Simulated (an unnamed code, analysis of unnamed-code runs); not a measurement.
# A defect in a sheet: Cl_F-Lu_Pb in monolayer PbF4, part 2 of 2

Question: what does Cl_F-Lu_Pb cost in monolayer PbF4, which spin state does it take, and where do its states lie against the vacuum level? Model: a cell of 45 host atoms with 1 F and 1 Pb taken out and 1 Cl and 1 Lu put in, with vacuum above and below.

unnamed code; plane-wave PAW DFT, PBEsol and LDA; supercells relaxed in a periodic cell with vacuum, the primitive cell and the final single points with the Coulomb interaction cut along the normal.

So far. Step 4 (Band edges against the vacuum level): No search for the edges ended, so they are those of this mesh alone, and the true gap can be smaller. The valence top lies 10.55 eV and the conduction bottom 7.74 eV below the vacuum level: a gap of 2.81 eV. Step 5 (Relaxing the neutral defect): With the common shift of the atoms taken out, the largest displacement is 0.90 Å, and the sheet with its defect is 0.65 Å thicker than the perfect one.

## Step 6: Energies and states on the vacuum scale

Level of this step: plane-wave PAW DFT, PBEsol, Coulomb cut-off along the normal; single point of a defect in a monolayer on the structure relaxed with PBEsol; PAW set soft_1 (unnamed code).

Single points with the cut-off give energies without the images along the normal, and levels against the vacuum; the images in the plane remain.

The cell differs from the one that the last finished run ended in (c 18.000 → 35.000 Å).

q0_M1.point.pbesol/input.yaml reads:

```yaml
crystal:
  lattice:
    - [13.00248244, 0.0, 0.0]
    - [0.0, 13.00248244, 0.0]
    - [0.0, 0.0, 35.0]
  atoms:
    - { symbol: Pb, position: [0.00159446, 0.000522, 0.4982829] }
    - { symbol: F, position: [0.02241155, -0.01547297, 0.44313706] }
[... 26 atom lines left out ...]
    - { symbol: F, position: [0.50434561, 0.66693368, 0.50617206] }
[... 10 atom lines left out ...]
    - { symbol: F, position: [0.67095487, 0.50155119, 0.49576708] }
    - { symbol: Lu, position: [0.66921491, 0.66674807, 0.48966454] }
[... 1 atom line left out ...]
    - { symbol: Cl, position: [0.60186522, 0.66649526, 0.56540248] }
    - { symbol: F, position: [0.8307255, 0.66664519, 0.50102718] }
    - { symbol: F, position: [0.67086708, 0.83196114, 0.49607361] }
  periodic: [true, true, false]
basis:
  ecutwfc: 420
  xc_grid: 2
hamiltonian:
  xc: pbesol
  pseudopotentials: { kind: paw, paw: { folder: soft_1 }, xc_functional: pbe }
kpoints:
  mp_grid: { grid: [1, 1, 1] }
magnetization:
  spin_polarized: true
  initial_magnetization: 1
  spin_locking: { lock_magnetization: hard }
scf:
  occupations: { method: fixed }
  max_iter: 60
output:
  forces: true
  eigenvalues: true
  eigenstates: { localisation: true }
  populations: true
checkpoint:
  write: "../q0_M1.point.pbesol.run"
  compress: false
  write_wavefunctions: false
  write_every: 100000
```

Launch:

```bash
$ dft run input.yaml --threads 32 --pin off --max-ram 84787MiB --backend cuda --events-out ev --progress --plain --runs-dir out --max-vram 78GiB
```

Log:

```text
[...]
Crystal: 45 atoms, lattice volume = 5917.259 Å³
Basis set: ecut = 420 eV, 115677 PW (Γ), exchange–correlation on 180×180×480 points (8 copies of the dense FFT grid, shifted against one another)
Bands: 240, of which v1, the nominal top of the filled ones, is band 195 counted from 1 (194 counted from 0)
[...]
SCF iter   1: F=—  HF=-137757.135947 eV  |F-HF|=—  |Δ(HF+E_count)|=         —  Δρ=1.94e-2 (↑1.82e-2 ↓1.94e-2)  dr2=7.80e1  dr2_m=3.97e-1  M=1.000 μB ∫|m|=1.102 μB  β_m=0.30  ethr=3.10e-3  ⟨swp⟩=5.0  H [...]
[...]
SCF iter   2: F=—  HF=-137735.956855 eV  |F-HF|=—  |Δ(HF+E_count)|=    2.12e1  Δρ=8.52e-3 (↑8.10e-3 ↓8.52e-3)  dr2=8.08e0  dr2_m=2.12e-1  M=1.000 μB ∫|m|=1.100 μB  β_m=0.35  ethr=3.10e-3  ⟨swp⟩=3.0  H [...]
SCF iter   3: F=—  HF=-137734.298644 eV  |F-HF|=—  |Δ(HF+E_count)|=    1.66e0  Δρ=5.04e-3 (↑4.98e-3 ↓5.04e-3)  dr2=2.01e0  dr2_m=7.79e-2  M=1.000 μB ∫|m|=1.084 μB  β_m=0.51  ethr=2.08e-3  ⟨swp⟩=2.0  H [...]
[...]
SCF 1 converged in 15 iterations: F = -137734.003115 eV  dr2 = 1.55e-9
[...]
SCF converged after 15 iterations
[...]
--- Löwdin populations: 45 sites ---
[...]
spilling = 0.004463 (of n_electrons = 389.000000)
[...]
```

It took 5.3 s on 1 × NVIDIA GB200 with 32 threads of Arm Neoverse V2, shared host; peak memory 2.6 GiB.

With the cut-off the largest force on the relaxed structure is 0.038 eV/Å, so the structure stays at rest.

States next to the filling edge at the first k-point, on the run's own zero (eigenstates.tsv). The participation number counts the atoms that a state is spread over, of 45; bands count from 0.

| spin | band | energy (eV) | occupation | participation | largest share on | share |
| --- | --- | --- | --- | --- | --- | --- |
| down | 188 | -10.191 | 1.00 | 1.7 | Lu41 | 0.77 |
| down | 189 | -10.069 | 1.00 | 3.3 | Cl43 | 0.41 |
| down | 190 | -9.445 | 1.00 | 1.6 | F42 | 0.75 |
| down | 191 | -9.379 | 1.00 | 1.8 | F42 | 0.72 |
| down | 192 | -9.213 | 1.00 | 1.3 | Cl43 | 0.87 |
| down | 193 | -9.174 | 1.00 | 2.9 | Cl43 | 0.42 |
| down | 194 | -8.539 | 0.00 | 1.6 | Cl43 | 0.78 |
| down | 195 | -7.622 | 0.00 | 30.5 | Pb21 | 0.04 |
| down | 196 | -6.930 | 0.00 | 19.5 | Pb26 | 0.10 |
| down | 197 | -6.847 | 0.00 | 27.2 | Pb11 | 0.06 |
| down | 198 | -6.805 | 0.00 | 26.6 | Pb16 | 0.06 |
| up | 189 | -10.196 | 1.00 | 1.7 | Lu41 | 0.77 |
| up | 190 | -10.011 | 1.00 | 1.8 | Cl43 | 0.70 |
| up | 191 | -9.585 | 1.00 | 1.3 | Cl43 | 0.89 |
| up | 192 | -9.459 | 1.00 | 1.7 | F42 | 0.73 |
| up | 193 | -9.368 | 1.00 | 1.7 | F42 | 0.74 |
| up | 194 | -9.303 | 1.00 | 2.9 | F42 | 0.46 |
| up | 195 | -7.628 | 0.00 | 30.1 | Pb21 | 0.04 |
| up | 196 | -6.938 | 0.00 | 19.0 | Pb26 | 0.11 |
| up | 197 | -6.852 | 0.00 | 26.6 | Pb11 | 0.08 |
| up | 198 | -6.805 | 0.00 | 26.6 | Pb16 | 0.06 |
| up | 199 | -6.483 | 0.00 | 33.2 | Pb31 | 0.06 |

Under PBEsol at the zone centre alone, the highest filled state is spin down, spread over 3 of 45 atoms, and the lowest empty one, 0.63 eV above it, is spin down, spread over 2 of 45 atoms.

The largest moments in the atoms' spheres: Cl43 0.62, F29 0.15, F42 0.01, F27 0.01, Lu41 0.01, F28 0.00 μB.

Formation energy from total energies, with F (F2 molecule), Cl (Cl2 molecule), Pb (fcc) and Lu (hcp) as references:

| total moment (μB) | formation energy (eV) |
| --- | --- |
| 1 | -4.79 |

At the limits that the elements set: -13.82 eV (F-rich) and -7.05 eV (Pb-rich); other compounds of these elements are not counted.

## Step 7: The same structures under LDA

LDA on the structures relaxed with PBEsol shows how much of the energy belongs to the functional at a fixed structure; lattice and atoms are not at rest under it.

q0_M1.point.lda/input.yaml, as its differences from q0_M1.point.pbesol/input.yaml of step 6:

```diff
@@ -22,3 +22,3 @@
 hamiltonian:
-  xc: pbesol
+  xc: lda
   pseudopotentials: { kind: paw, paw: { folder: soft_1 }, xc_functional: pbe }
@@ -36,6 +36,4 @@
   eigenvalues: true
-  eigenstates: { localisation: true }
-  populations: true
 checkpoint:
-  write: "../q0_M1.point.pbesol.run"
+  write: "../q0_M1.point.lda.run"
   compress: false
```

Log:

```text
[...]
Crystal: 45 atoms, lattice volume = 5917.259 Å³
Basis set: ecut = 420 eV, 115677 PW (Γ), exchange–correlation on 180×180×480 points (8 copies of the dense FFT grid, shifted against one another)
[...]
SCF iter   1: F=—  HF=-136159.000906 eV  |F-HF|=—  |Δ(HF+E_count)|=         —  Δρ=1.90e-2 (↑1.78e-2 ↓1.90e-2)  dr2=7.43e1  dr2_m=3.98e-1  M=1.000 μB ∫|m|=1.103 μB  β_m=0.30  ethr=3.10e-3  ⟨swp⟩=5.0  H [...]
[...]
SCF iter   2: F=—  HF=-136138.302376 eV  |F-HF|=—  |Δ(HF+E_count)|=    2.07e1  Δρ=8.33e-3 (↑7.92e-3 ↓8.33e-3)  dr2=7.48e0  dr2_m=2.11e-1  M=1.000 μB ∫|m|=1.098 μB  β_m=0.35  ethr=3.10e-3  ⟨swp⟩=3.0  H [...]
[...]
SCF iter   4: F=—  HF=-136136.177074 eV  |F-HF|=—  |Δ(HF+E_count)|=   2.20e-1  Δρ=3.09e-3 (↑2.86e-3 ↓3.09e-3)  dr2=1.45e0  dr2_m=1.40e-2  M=1.000 μB ∫|m|=1.070 μB  β_m=0.41  ethr=4.94e-4  ⟨swp⟩=3.0  H [...]
[...]
SCF 1 converged in 15 iterations: F = -136135.886550 eV  dr2 = 1.04e-9
[...]
SCF converged after 15 iterations
[...]
```

Wall time 3.8 s (1 × NVIDIA GB200 with 32 threads); peak memory 2.5 GiB; 16 s of CPU time.

Formation energy from total energies, with F (F2 molecule), Cl (Cl2 molecule), Pb (fcc) and Lu (hcp) as references:

| total moment (μB) | formation energy (eV) |
| --- | --- |
| 1 | -4.71 |

At the limits that the elements set: -14.28 eV (F-rich) and -7.10 eV (Pb-rich); other compounds of these elements are not counted.

Against PBEsol the formation energy goes from -4.79 to -4.71 eV.

## Step 8: Results

| Item | Value |
| --- | --- |
| valence top of the perfect sheet below vacuum | 10.55 eV |
| gap of the perfect sheet (PBEsol), on this mesh alone | 2.81 eV |
| largest displacement, common shift taken out | 0.90 Å |
| atoms nearest to the centre | Lu 1.35, Cl 1.55, F 2.25, F 2.33, F 2.42, F 2.43 Å |
| formation energy, elements as references (PBEsol) | -4.79 eV |
| formation energy, elements as references (LDA) | -4.71 eV |
| moment of the lowest state among those obtained | 1 μB |

What this shows: Under PBEsol the neutral defect costs -4.79 eV against the perfect sheet and the elements' reference phases, so it is downhill from them, with the moment held at 1 μB, the only one obtained. Across PBEsol and LDA the formation energy spans 0.08 eV on one structure. Keep in mind: the images lie 13.0 Å apart in the plane; semilocal functionals make the gap too small and spread bound carriers; Kohn–Sham levels are not transition levels, and excitons, strong in sheets, are left out; spin–orbit coupling, which matters for the heavy atoms here, is left out; the binding of the gas molecule that sets a chemical potential is uncorrected; a free-standing sheet, no substrate.

[Logs are printed without paths, hosts, clocks, repeated set-up lines and the standing remarks that a program may print on its own settings, such as how far it seeks lower states.]

[Hosts, paths, dates, database ids (printed as entryN), source tags and the programs' standing remarks are cut or masked in the printed files.]

[Maps of the electrostatic potential energy from the unnamed code leave out the sawtooth potential of an applied field or a dipole correction, so their vacuum need not be flat.]
